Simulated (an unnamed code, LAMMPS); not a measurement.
# A ladder of settings on glassy 69CaO-31Al2O3 (mol %) (141 atoms)

Aim: see how far forces, energy, pressure and gap of glassy 69CaO-31Al2O3 (mol %) (141 atoms) move when the settings change, and what each change costs. A setting counts as converged where the r.m.s. difference of forces stays under 1 % of the r.m.s. force.

Method: Kohn-Sham DFT, PBE, PAW (set soft_2), plane waves, in the unnamed code.

This is a report of a sequence of runs, with most program output left out.

## 1. The structure

The cell holds 141 atoms: 33 Ca, 30 Al and 78 O. Its edges and angles: a = 11.966 Å, b = 11.966 Å, c = 11.966 Å, α = 90.0°, β = 90.0°, γ = 90.0°. 141 atoms (33 Ca, 30 Al, 78 O) placed at random at 3.31 g/cm³, melted at 4000 K for 10 ps at fixed volume with the Morse and Coulomb pair potential with partial charges (Pedone, Malavasi, Menziani, Cormack and Segre, J. Phys. Chem. B 110, 11780 (2006)). Quenched from 4000 K to 300 K at 30 K/ps and fixed volume, held 10 ps at zero pressure, then minimised at fixed cell.

What the set-up can't give: The quench rate of 30 K/ps far exceeds what a furnace or splat quench reaches, so expect more defects and frozen-in strain than in a real sample. The starting topology of bonds comes from the classical model, and needn't be the one that DFT or experiment would give. Only the Γ point is sampled in the main run, in a cell whose shortest periodic width is 12 Å.

## 2. How the cell was made

A classical potential makes the cell, at a small fraction of what the same run would cost in DFT.

This step: classical MD, Morse and Coulomb pair potential with partial charges (Pedone, Malavasi, Menziani, Cormack and Segre, J. Phys. Chem. B 110, 11780 (2006)) (LAMMPS 22 Jul 2025 - Update 4).

File in.lmp:

```
# melt-quench of Ca33Al30O78
units metal
atom_style charge
boundary p p p
region box block 0 11.9258 0 11.9258 0 11.9258
create_box 3 box
mass 1 40.0780   # Ca
mass 2 26.9815   # Al
mass 3 15.9990   # O
create_atoms 1 random 33 439844 NULL overlap 1.5 maxtry 2000
create_atoms 2 random 30 439851 NULL overlap 1.5 maxtry 2000
create_atoms 3 random 78 439858 NULL overlap 1.5 maxtry 2000
pair_style hybrid/overlay pedone 5.5 coul/long 8.0
pair_coeff * * coul/long
pair_coeff 1 3 pedone 0.030211 2.241334 2.923245 5   # Ca-O
pair_coeff 2 3 pedone 0.361581 1.900442 2.164818 0.9   # Al-O
pair_coeff 3 3 pedone 0.042395 1.379316 3.618701 22   # O-O
set type 1 charge 1.2
set type 2 charge 1.8
set type 3 charge -1.2
kspace_style pppm 1.0e-4
neigh_modify delay 0 every 1 check yes
thermo_style custom step time temp pe press density
thermo_modify norm yes
timestep 0.002
thermo 100
min_style cg
minimize 1e-4 1e-4 200 2000
reset_timestep 0
velocity all create 4000 439845 mom yes dist gaussian
fix lim all nve/limit 0.05
fix lan all langevin 4000 4000 0.2 439846 zero yes
thermo 500
run 1000 post no
# [... 10 lines left out ...]
thermo 1666
fix md all npt temp 300 300 0.2 iso 0 0 2
run 5000 post no
unfix md
thermo 100
min_style cg
minimize 0 1e-3 2000 20000
write_dump all custom glass.dump id type xs ys zs modify sort id
```

Command:

```console
> lmp -in in.lmp -log none -nocite
```

## 3. Plane-wave single point

The first run fixes the reference, at a cutoff of 420 eV.

File input.yaml:

```yaml
crystal:
  lattice:
    - [11.96607, 0.0, 0.0]
    - [0.0, 11.96607, 0.0]
    - [0.0, 0.0, 11.96607]
  atoms:
    - { symbol: Ca, position: [0.17127, 0.19574, 0.61879] }
    - { symbol: Ca, position: [0.28931, 0.6923, 0.14086] }
    - { symbol: Ca, position: [0.00169, 0.32227, 0.32709] }
    - { symbol: Ca, position: [0.3498, 0.92588, 0.24223] }
    - { symbol: Ca, position: [0.39881, 0.47216, 0.04682] }
    - { symbol: Ca, position: [0.25251, 0.70171, 0.87613] }
    - { symbol: Ca, position: [0.3474, 0.03946, 0.78224] }
    - { symbol: Ca, position: [0.8643, 0.31247, 0.84074] }
    - { symbol: Ca, position: [0.4287, 0.89794, 0.97553] }
    - { symbol: Ca, position: [0.96436, 0.07588, 0.77512] }
    - { symbol: Ca, position: [0.46399, 0.21633, 0.95712] }
    - { symbol: Ca, position: [0.58547, 0.0077, 0.65567] }
    - { symbol: Ca, position: [0.84584, 0.08851, 0.28739] }
    - { symbol: Ca, position: [0.43919, 0.21704, 0.61026] }
    - { symbol: Ca, position: [0.3766, 0.64304, 0.36771] }
    - { symbol: Ca, position: [0.62801, 0.31531, 0.75247] }
    - { symbol: Ca, position: [0.15826, 0.44743, 0.08958] }
    - { symbol: Ca, position: [0.3522, 0.4206, 0.76903] }
    - { symbol: Ca, position: [0.12709, 0.58578, 0.32168] }
    - { symbol: Ca, position: [0.58564, 0.77419, 0.34411] }
    - { symbol: Ca, position: [0.31987, 0.32051, 0.29503] }
    - { symbol: Ca, position: [0.43491, 0.78718, 0.61537] }
    - { symbol: Ca, position: [0.97112, 0.65341, 0.59259] }
    - { symbol: Ca, position: [0.05028, 0.54196, 0.85015] }
    - { symbol: Ca, position: [0.0036, 0.3837, 0.59218] }
    - { symbol: Ca, position: [0.70825, 0.24893, 0.14169] }
    - { symbol: Ca, position: [0.85728, 0.8522, 0.46879] }
    - { symbol: Ca, position: [0.04825, 0.86507, 0.2323] }
    - { symbol: Ca, position: [0.65451, 0.01134, 0.41444] }
    - { symbol: Ca, position: [0.52426, 0.59437, 0.84121] }
    - { symbol: Ca, position: [0.16422, 0.2954, 0.89033] }
    - { symbol: Ca, position: [0.69785, 0.08389, 0.877] }
    [... 103 atom lines left out ...]
    - { symbol: O, position: [0.88976, 0.10928, 0.95524] }
    - { symbol: O, position: [0.41654, 0.66992, 0.99609] }
    - { symbol: O, position: [0.24463, 0.01426, 0.39279] }
    - { symbol: O, position: [0.71759, 0.55291, 0.62316] }
    - { symbol: O, position: [0.03297, 0.25852, 0.74809] }
    - { symbol: O, position: [0.05155, 0.80956, 0.49948] }
kpoints:
  mp_grid: { grid: [1, 1, 1] }
hamiltonian:
  xc: pbe
scf:
  occupations: { method: fixed }
output:
  forces: true
  stress: true
  populations: intrinsic
  dos:
    method: { smearing: { sigma: 0.1 } }
    de: 0.1
    projected: { site_lists: { Al: [Al], Ca: [Ca], O: [O] } }
  eigenvalues: true
  write_density: true
  write_potential: true
  volumetric_format: npy
  elf: true
```

Command:

```console
> dft run input.yaml --threads 8 --pin off --max-ram 15872MiB --backend cpu --events-out ev --progress --plain --runs-dir out
```

Run time: 9.7 s. Hardware: 8 threads of AMD EPYC 9R45, shared host; peak memory 2.8 GiB; 70 s of CPU time.

Numbers from this run:

- free energy: -120548.1136 eV
- free energy per atom: -854.9512 eV/atom
- SCF cycles: 10
- pressure: 5.173 GPa
- r.m.s. force component: 0.6621 eV/Å
- longest force: 2.586 eV/Å
- Fermi energy: 6.939 eV
- gap (highest filled to lowest empty level): 3.749 eV

The r.m.s. force component of 0.66 eV/Å and the pressure of 5.2 GPa set the scale for the differences below.

## 4. K-mesh 2×2×2

Large cells are often run on few k-points; this run checks whether the reference had enough.

input.yaml, the sections that differ from step 3:

```yaml
kpoints:
  mp_grid: { grid: [2, 2, 2] }
output:
  forces: true
  stress: true
  populations: intrinsic
  dos:
    method: { smearing: { sigma: 0.08 } }
    de: 0.1
    projected: { site_lists: { Al: [Al], Ca: [Ca], O: [O] } }
  eigenvalues: true
# crystal, hamiltonian, scf: as in step 3
```

Run time: 87 s. Hardware: 8 threads; peak memory 12 GiB.

The program notes that it cut back its work space to fit the memory limit.

Forces differ from the reference by 1.9 meV/Å r.m.s., 0.28 % of their size, well within a tolerance of 1 %; the energy by -0.74 meV/atom. It took 87 s and 10 cycles; the reference's time can't be set against it, since the two runs asked for unlike analyses.

## 5. Accuracy high

The program's preset is set to high. The cutoff stays at 420 eV, so this doesn't test the plane-wave basis.

input.yaml, the sections that differ from step 4:

```yaml
kpoints:
  mp_grid: { grid: [1, 1, 1] }
output:
  forces: true
  stress: true
  populations: intrinsic
  dos:
    method: { smearing: { sigma: 0.15 } }
    de: 0.1
    projected: { site_lists: { Al: [Al], Ca: [Ca], O: [O] } }
  eigenvalues: true
accuracy: high
# crystal, hamiltonian, scf: as in step 4
```

Elapsed: 9.2 s, on 8 threads; peak memory 2.9 GiB; 67 s of CPU time.

Forces differ from the reference by 0.009 meV/Å r.m.s., 0.0013 % of their size, well within a tolerance of 1 %.

## 6. Cutoff 200 eV

The basis is cut, and this run measures the price in accuracy. It goes from 420 to 200 eV.

input.yaml, as its differences from that of step 5:

```diff
@@ -16,3 +16,3 @@
   stress: true
-  populations: intrinsic
+  populations: true
   dos:
@@ -22,2 +22,3 @@
   eigenvalues: true
-accuracy: high
+basis:
+  ecutwfc: "200 eV"
```

The job ended after 3.9 s (8 threads; peak memory 1.3 GiB).

The program notes that the cutoff lies under the one recommended for these potentials.

Forces differ from the reference by 465 meV/Å r.m.s., 70 % of their size, far over a tolerance of 1 %; the energy by +3942 meV/atom, the pressure by +5.7 GPa and the gap by -0.50 eV. The setting is coarser than the default on purpose.

## 7. RPW86 exchange with PBE correlation+rVV10

The model changes to rPW86 exchange with PBE correlation+rVV10: the semilocal functional is swapped along with the treatment of dispersion, so the differences belong to both.

This step: Kohn-Sham DFT, rPW86 exchange with PBE correlation+rVV10, PAW (set soft_2), plane waves (unnamed code).

input.yaml, the sections that differ from step 6:

```yaml
hamiltonian:
  xc: { exchange: rpw86, correlation: pbe }
  dispersion: rvv10
output:
  forces: true
  stress: true
  populations: true
  dos:
    method: { smearing: { sigma: 0.1 } }
    de: 0.1
    projected: { site_lists: { Al: [Al], Ca: [Ca], O: [O] } }
  eigenvalues: true
# crystal, kpoints, scf: as in step 6
# basis: removed
```

Wall time 12 s (8 threads); peak memory 3.3 GiB; 89 s of CPU time.

Keys that differ from the reference: hamiltonian.dispersion = "rvv10", hamiltonian.xc removed, hamiltonian.xc.correlation = "pbe" and hamiltonian.xc.exchange = "rpw86".

Forces differ from the reference by 37 meV/Å r.m.s., 5.6 % of their size; the pressure by -0.13 GPa and the gap by -0.16 eV.

## 8. Functional BLYP

BLYP pairs Becke exchange with LYP correlation, a common choice for molecules and liquids; it tends to underbind solids.

This step: Kohn-Sham DFT, BLYP, PAW (set soft_2), plane waves (unnamed code).

input.yaml, the sections that differ from step 7:

```yaml
hamiltonian:
  xc: blyp
output:
  forces: true
  stress: true
  populations: true
  dos:
    method: { smearing: { sigma: 0.15 } }
    de: 0.1
    projected: { site_lists: { Al: [Al], Ca: [Ca], O: [O] } }
  eigenvalues: true
# crystal, kpoints, scf: as in step 7
```

It took 8.2 s on 8 threads; peak memory 2.8 GiB; 59 s of CPU time.

Forces differ from the reference by 38 meV/Å r.m.s., 5.8 % of their size; the pressure by +2.6 GPa and the gap by +0.16 eV.

## 9. Functional HSE06

HSE06 mixes in a quarter of exact exchange at short range, which counters self-interaction, at a higher cost.

This step: Kohn-Sham DFT, HSE06, PAW (set soft_2), plane waves (unnamed code).

input.yaml, as its differences from that of step 8:

```diff
@@ -10,3 +10,3 @@
 hamiltonian:
-  xc: blyp
+  xc: hse06
 scf:
@@ -18,3 +18,3 @@
   dos:
-    method: { smearing: { sigma: 0.15 } }
+    method: { smearing: { sigma: 0.1 } }
     de: 0.1
```

It took 2.5 min on 8 threads; peak memory 7.6 GiB; 19 min of CPU time.

The program notes that the exchange threshold is loose for the stress and the SCF threshold is loose for the stress.

Forces differ from the reference by 112 meV/Å r.m.s., 17 % of their size; the pressure by -4.0 GPa and the gap by +1.6 eV. It took 2.5 min and 19 cycles; the reference's time can't be set against it, since the two runs asked for unlike analyses.

Read from the output:

* free energy: -120577.0706 eV
* free energy per atom: -855.1565 eV/atom
* SCF cycles: 19
* pressure: 1.17 GPa
* r.m.s. force component: 0.5905 eV/Å
* longest force: 2.244 eV/Å
* Fermi energy: 5.797 eV
* gap (highest filled to lowest empty level): 5.319 eV
* spilling of the projection: 0.01313

Length of the force by element and coordination:

```csv
element,coordination,atoms,mean length of the force (eV/Å),spread,least,most
Al,all,30,0.707,0.268,0.217,1.43
Al,4,21,0.684,0.273,0.217,1.43
Al,5,6,0.877,0.224,0.52,1.25
Al,6,3,0.528,0.0304,0.485,0.549
Ca,all,33,0.713,0.209,0.228,1.12
Ca,5,5,0.673,0.197,0.349,0.844
Ca,6,12,0.684,0.281,0.228,1.12
Ca,7,12,0.769,0.134,0.582,1.04
Ca,8,4,0.684,0.0759,0.563,0.768
O,all,78,1.10,0.481,0.114,2.24
O,3,9,1.22,0.448,0.397,1.77
O,4,36,1.21,0.416,0.558,2.24
O,5,24,1.06,0.507,0.114,2.17
O,6,9,0.610,0.349,0.172,1.33
```

Löwdin charges by element and coordination (they lack the spilled electrons, 0.083 e an atom on average):

```csv
element,coordination,atoms,mean charge (e),spread,least,most
Al,all,30,1.22,0.0631,1.06,1.36
Al,4,21,1.22,0.0471,1.11,1.32
Al,5,6,1.25,0.0789,1.14,1.36
Al,6,3,1.16,0.0758,1.06,1.25
Ca,all,33,1.76,0.0272,1.70,1.82
Ca,5,5,1.77,0.0135,1.75,1.79
Ca,6,12,1.75,0.033,1.71,1.82
Ca,7,12,1.76,0.0227,1.70,1.79
Ca,8,4,1.78,0.0124,1.76,1.79
O,all,78,-1.06,0.120,-1.37,-0.880
O,3,9,-0.946,0.0704,-1.11,-0.880
O,4,36,-1.01,0.0716,-1.16,-0.895
O,5,24,-1.12,0.102,-1.36,-0.932
O,6,9,-1.25,0.0798,-1.37,-1.16
```

Density of states as counts of states in windows of 1 eV (from the Fermi level), total and the larger projections:

```csv
from (eV),to (eV),total,O p,Al p
-14,-7,0.0,0.0,0.0
-7,-6,14.2,10.9,0.8
-6,-5,29.6,22.9,2.2
-5,-4,46.8,37.3,5.2
-4,-3,70.0,58.9,6.1
-3,-2,93.8,84.1,3.3
-2,-1,115.7,107.9,1.5
-1,0,96.0,91.5,0.7
0,1,2.0,1.9,0.0
1,5,0.0,0.0,0.0
```

With fixed occupations the program's Fermi level is the highest filled level; weight inside the gap is the broadening of levels at its edges.

Between -26 and -14 eV lie 354 more states.

The stored curve holds about 822 of the 888 electrons; the rest, give or take the few that broadening carries across the Fermi level, lie in deeper levels below its range.

The levels nearest the highest filled one (over half full), pooled over k-points and spins:

```csv
level less the highest filled one (eV),occupation
-0.253,2
-0.228,2
-0.184,2
-0.166,2
-0.118,2
0,2
5.32,0
6.10,0
6.23,0
6.36,0
6.41,0
6.48,0
```

## 10. Cutoff 600 eV

The basis is enlarged, to see how much basis error the reference still holds. It goes from 420 to 600 eV.

This step: Kohn-Sham DFT, PBE, PAW (set soft_2), plane waves (unnamed code).

input.yaml, the sections that differ from step 9:

```yaml
hamiltonian:
  xc: pbe
output:
  forces: true
  stress: true
  populations: true
  dos:
    method: { smearing: { sigma: 0.08 } }
    de: 0.1
    projected: { site_lists: { Al: [Al], Ca: [Ca], O: [O] } }
  eigenvalues: true
basis:
  ecutwfc: "600 eV"
# crystal, kpoints, scf: as in step 9
```

The job ended after 12 s (8 threads; peak memory 4.3 GiB; 88 s of CPU time).

Forces differ from the reference by 0.57 meV/Å r.m.s., 0.086 % of their size, well within a tolerance of 1 %; the energy by -3.4 meV/atom.

## 11. Norm-conserving potentials (1240 eV)

The potentials are swapped, which tests an error that a higher cutoff doesn't remove. Both sets freeze the same number of core electrons. Besides, the cutoff goes from 420 to 1240 eV.

This step: Kohn-Sham DFT, PBE, norm-conserving pseudopotentials, plane waves (unnamed code).

input.yaml, the sections that differ from step 10:

```yaml
hamiltonian:
  xc: pbe
  pseudopotentials: { kind: nc }
output:
  forces: true
  stress: true
  populations: true
  dos:
    method: { smearing: { sigma: 0.15 } }
    de: 0.1
    projected: { site_lists: { Al: [Al], Ca: [Ca], O: [O] } }
  eigenvalues: true
# crystal, kpoints, scf: as in step 10
# basis: removed
```

The job ended after 39 s (8 threads; peak memory 11 GiB; 4.9 min of CPU time).

Forces differ from the reference by 9.5 meV/Å r.m.s., 1.4 % of their size; the pressure by -0.15 GPa. It took 39 s and 14 cycles; the reference's time can't be set against it, since the two runs asked for unlike analyses.

## 12. All settings compared

Differences are against the plane-wave reference (Kohn-Sham DFT, PBE, PAW (set soft_2), plane waves), whose r.m.s. force component is 0.662 eV/Å. Energies are set beside the reference only for runs with its functional, potentials and electron count. The program adds a Pulay correction for the finite basis to its stress, so pressure follows the cutoff otherwise than in a code without one. Times are for 8 threads of AMD EPYC 9R45, shared host. The reference's time includes ELF and grids, which some other runs skip.

```csv
run,"Δ force, r.m.s. (meV/Å)",share of r.m.s. force (%),Δ energy (meV/atom),Δ pressure (GPa),Δ gap (eV),cycles,time,host memory (GiB)
reference,-,-,-,-,-,10,9.7 s,2.8
k-mesh 2×2×2,1.86,0.281,-0.739,0.0141,0.0019,10,87 s,12
accuracy high,0.009,0.0013,0,0,0,12,9.2 s,2.9
cutoff 200 eV,465,70.2,3942,5.72,-0.497,11,3.9 s,1.3
rPW86 exchange with PBE correlation+rVV10,36.8,5.56,-,-0.126,-0.159,10,12 s,3.3
functional BLYP,38.4,5.79,-,2.55,0.158,10,8.2 s,2.8
functional HSE06,112,16.9,-,-4.00,1.57,19,2.5 min,7.6
cutoff 600 eV,0.571,0.0863,-3.38,0.0056,4.0e-4,10,12 s,4.3
norm-conserving potentials (1240 eV),9.46,1.43,-,-0.149,0.0029,14,39 s,11
```

(Continued in part 2 of 2.)

[Logs are printed without paths, hosts, clocks, repeated set-up lines and the standing remarks that a program may print on its own settings, such as how far it seeks lower states.]

[Hosts, paths, dates, database ids (printed as entryN), source tags and the programs' standing remarks are cut or masked in the printed files.]
